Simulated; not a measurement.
# Lattice thermal conductivity and heating of a cubic boron nitride wire with a boundary length of 100 nm

Cubic boron nitride is a wide-gap insulator in which lattice vibrations carry the heat, and they carry it well enough to make the crystal attractive for cooling small devices. A designer needs to know how much of that conductivity is left in a wire or fine-grained film with a boundary length of 100 nm, and how warm a small channel then becomes. The first attempt below contains an error, which is found and corrected further on.

## A first estimate of the heating

The channel is a round wire of diameter $L$ and length $\ell$, heated at one end and cooled at the other.

| quantity | symbol | value | unit | origin |
| --- | --- | --- | --- | --- |
| bulk conductivity at 300 K, population part, a third of the trace | $\kappa_0$ | 808.6 | W/(m K) | computed [1] |
| mean free path below which half of κ is carried | $\Lambda_{1/2}$ | 319 | nm | computed [1] |
| boundary length | $L$ | 100 | nm | setting of the run |
| length of a round wire of diameter L, heated at one end and cooled at the other | $\ell$ | 1000 | nm | chosen condition |
| power | $P$ | 50 | µW | chosen condition |

[1] Computed: unnamed code, plane waves and PAW, LDA, three-phonon and isotope scattering, relaxation-time approximation, summed on a 29×29×29 mesh of wave vectors.

The bulk conductivity and the median path are computed values. The starting structure for the calculations came from the Materials Project.

With a steady power $P$ through the cross-section $A=\pi L^2/4$, Fourier's law gives

$$\Delta T=\frac{P\ell}{\kappa A}.$$

Conductivity is listed as a property of the material, so the bulk value is inserted:

$$\Delta T=\frac{50\times10^{-6}\ \mathrm{W}\times1000\times10^{-9}\ \mathrm{m}}{808.6\ \mathrm{W/(m\,K)}\times\pi\,(100\times10^{-9}\ \mathrm{m})^2/4}\approx 7.9\ \mathrm{K}.$$

The units reduce to kelvin, and the channel appears to stay cool.

## The check that fails

A bulk conductivity applies when phonons scatter many times inside the crystal before they meet a wall. Here half of the bulk conduction belongs to phonons with free paths above 319 nm, more than three times the diameter. Most of these hit the wall first. The fault is therefore the use of $\kappa_0$: the walls shorten every path that is not small against the diameter, and the conductivity has to be worked out for this size.

## Adding the walls

In the relaxation-time picture each vibrational mode relaxes independently. With heat capacity $C$ per volume, speed $v$ and free path $\Lambda$ for each mode,

$$\kappa_0=\frac13\sum C\,v\,\Lambda .$$

Let $F(\Lambda)$ be the share of this sum carried by paths below $\Lambda$. Matthiessen's rule assumes that scattering rates add. A wall contributes the rate $v/L$, so that

$$\frac1{\Lambda'}=\frac1\Lambda+\frac1L,\qquad \Lambda'=\frac{\Lambda}{1+\Lambda/L}.$$

If the walls leave $C$ and $v$ unchanged, each mode's contribution is scaled by the same factor as its path:

$$\kappa(L)=\kappa_0\int\frac{\mathrm dF}{1+\Lambda/L}.$$

For a round wire with fully diffuse walls, Casimir's length $L$ equals the diameter. In a fine-grained film it is an effective length, which also depends on how the grain boundaries transmit phonons.

The shortened path $\Lambda'$ can never exceed $L$, which is a tenth of the wire's length. Fourier's law along the wire therefore remains usable once $\kappa$ has been corrected.

## One path for all phonons

The simplest choice gives every phonon the median path $\Lambda_{1/2}$:

$$\kappa_{\rm grey}=\frac{\kappa_0}{1+\Lambda_{1/2}/L}=\frac{808.6}{1+319/100}=193\ \mathrm{W/(m\,K)}.$$

## The spectrum of paths

The integral becomes a short sum when $F$ is divided into half decades, each represented by its geometric middle. The first row also takes in all shorter paths, and the last all longer ones.

Share of κ₀ carried by phonons in each half decade of mean free path (from the cumulative curve), and its suppression 1/(1 + Λ/L) at the geometric middle (computed: unnamed code, plane waves and PAW, LDA, three-phonon and isotope scattering, relaxation-time approximation, summed on a 29×29×29 mesh of wave vectors):

| from (nm) | to (nm) | share | Λ (nm) | 1/(1 + Λ/L) | product |
| --- | --- | --- | --- | --- | --- |
| 0 | 100 | 0.183 | 56.2 | 0.6402 | 0.1172 |
| 100 | 316 | 0.313 | 178 | 0.3597 | 0.1126 |
| 316 | 1000 | 0.264 | 562 | 0.1511 | 0.0399 |
| 1000 | 3160 | 0.120 | 1780 | 0.0532 | 0.0064 |
| 3160 | 10000 | 0.065 | 5620 | 0.0175 | 0.0011 |
| 10000 | end | 0.055 | 17800 | 0.0056 | 0.0003 |
| sum |  | 1.000 |  |  | 0.2775 |

The products add up to 0.2775, hence

$$\kappa_{\rm spec}=\kappa_0\sum_i\frac{\Delta F_i}{1+\Lambda_i/L}=808.6\times0.2775=224\ \mathrm{W/(m\,K)}.$$

Paths above 1000 nm carry about a quarter of the bulk conduction but supply only about 3 % of what remains in the wire.

The single path that would give the same result at this size is

$$\Lambda_{\rm eff}=L\left(\frac1{0.2775}-1\right)=100\times\left(\frac1{0.2775}-1\right)=260\ \mathrm{nm}.$$

It is shorter than the median because the wire favours the short-path phonons.

## The heating, corrected

$$\Delta T=\frac{50\times10^{-6}\times1000\times10^{-9}}{224\times\pi\,(100\times10^{-9})^2/4}=28.4\ \mathrm{K}.$$

Multiplying by the surviving fraction recovers the mistaken value, $\Delta T_{\rm bulk}=28.4\times0.2775=7.88$ K. The first attempt was too low by a factor of about 3.6.

| step | symbol | value | unit |
| --- | --- | --- | --- |
| conductivity with the one path Λ½ | $\kappa_{\rm grey}$ | 193 | W/(m K) |
| conductivity from the spectrum | $\kappa_{\rm spec}$ | 224 | W/(m K) |
| single path that would give the same result at this size | $\Lambda_{\rm eff}$ | 260 | nm |
| temperature difference | $\Delta T$ | 28.4 | K |
| the same with the bulk conductivity | $\Delta T_{\rm bulk}$ | 7.88 | K |

## Against the mode-by-mode calculation

| quantity | model | reference value | unit | model less reference |
| --- | --- | --- | --- | --- |
| conductivity, one path | 193 | 220 (a) | W/(m K) | −27.0 (−12.3 %) |
| conductivity, binned spectrum | 224 | 220 (a) | W/(m K) | +4.0 (+1.8 %) |

(a) Full calculation: unnamed code, plane waves and PAW, LDA, three-phonon and isotope scattering, relaxation-time approximation, summed on a 29×29×29 mesh of wave vectors, a boundary rate v/L added to every mode.

The reference is a calculation, not a measurement. It applies the same wall rule to every mode separately, so it tests how the spectrum has been condensed and not whether the wall rule is right. The binned sum has to agree up to the coarseness of its bins. Its excess of 1.8 % comes mainly from the first row: the full calculation places most of that row's share near the upper end of the interval, so the geometric middle is too short a path for it.

The one-path result is 12.3 % too low, and other sizes show why.

The run's values at all its boundary lengths, 300 K (computed: unnamed code, plane waves and PAW, LDA, three-phonon and isotope scattering, relaxation-time approximation, summed on a 29×29×29 mesh of wave vectors):

| L (nm) | κ (W/(m K)) | one-path model |
| --- | --- | --- |
| 10 | 38.3 | 24.6 |
| 30 | 96.5 | 69.5 |
| 300 | 374 | 392 |
| 1000 | 540 | 613 |
| 10000 | 736 | 784 |
| 100000 | 797 | 806 |

The single path gives too little at 10 and 30 nm and too much from 300 nm upward. The integral explains both. For very small $L$ it tends to $\kappa_0L\langle1/\Lambda\rangle$, an average dominated by short paths. For very large $L$ it tends to $\kappa_0(1-\langle\Lambda\rangle/L)$, where long paths dominate. The median represents neither average, and its moderate miss at 100 nm owes something to the nearby change of sign. No single path describes cubic boron nitride at all sizes.

## What the numbers support

By the spectrum, a boundary length of 100 nm leaves about 28 % of the bulk conductivity; by one path, about 24 %. For the chosen wire this means a temperature difference near 28 K instead of 8 K.

Errors in the computed phonon lifetimes matter less here than in the bulk. A small relative change in $\Lambda$ alters a mode's contribution by that change times $1/(1+\Lambda/L)$. Weighted over the table, the factor is a little under one half, so a 20 % doubt in all lifetimes becomes roughly 10 % in the wire. The calculation also omits quadrupole terms, which in this piezoelectric crystal affect the longest acoustic waves. Where those waves have long free paths, the walls suppress their contribution.

The treatment of the surfaces is less certain. Partly specular walls would raise the conductivity, while dopants or alloying would lower it. Contact resistance would add to the temperature difference. Confinement, which alters the vibrations themselves, is also left out. The heating figures have not been tested against an experiment.

## The next calculation

The next step is to solve the linearised Boltzmann equation with the full collision term in place of independent relaxation times. Relaxation times count collisions that conserve the total crystal momentum as if they resisted the heat flow directly. Removing that fault should raise $\kappa$ and lower $\Delta T$. The bulk value should rise by a larger fraction than the wire's, since the wall scattering stays, so the relative fall from bulk to wire would become somewhat steeper.

Measured cost of this study's runs, whether or not they are used above (LDA, BN, cutoff 420 eV), all on 1 × NVIDIA GB200 with 18 threads of Arm Neoverse V2, shared host:

| run | atoms | k-mesh | supercell | third-order supercell | dense mesh | runs | wall time |
| --- | --- | --- | --- | --- | --- | --- | --- |
| cell relaxation | 2 | 10×10×10 | – | – | – | 1 | 2.1 s |
| cell relaxation | 2 | 12×12×12 | – | – | – | 2 | 1.7 to 2.3 s each |
| finite-displacement phonons and thermal conductivity | 2 in the unit cell | 8×8×8 | 4×4×4 | 4×4×4 | 29×29×29 | 1 | 1.7 min |
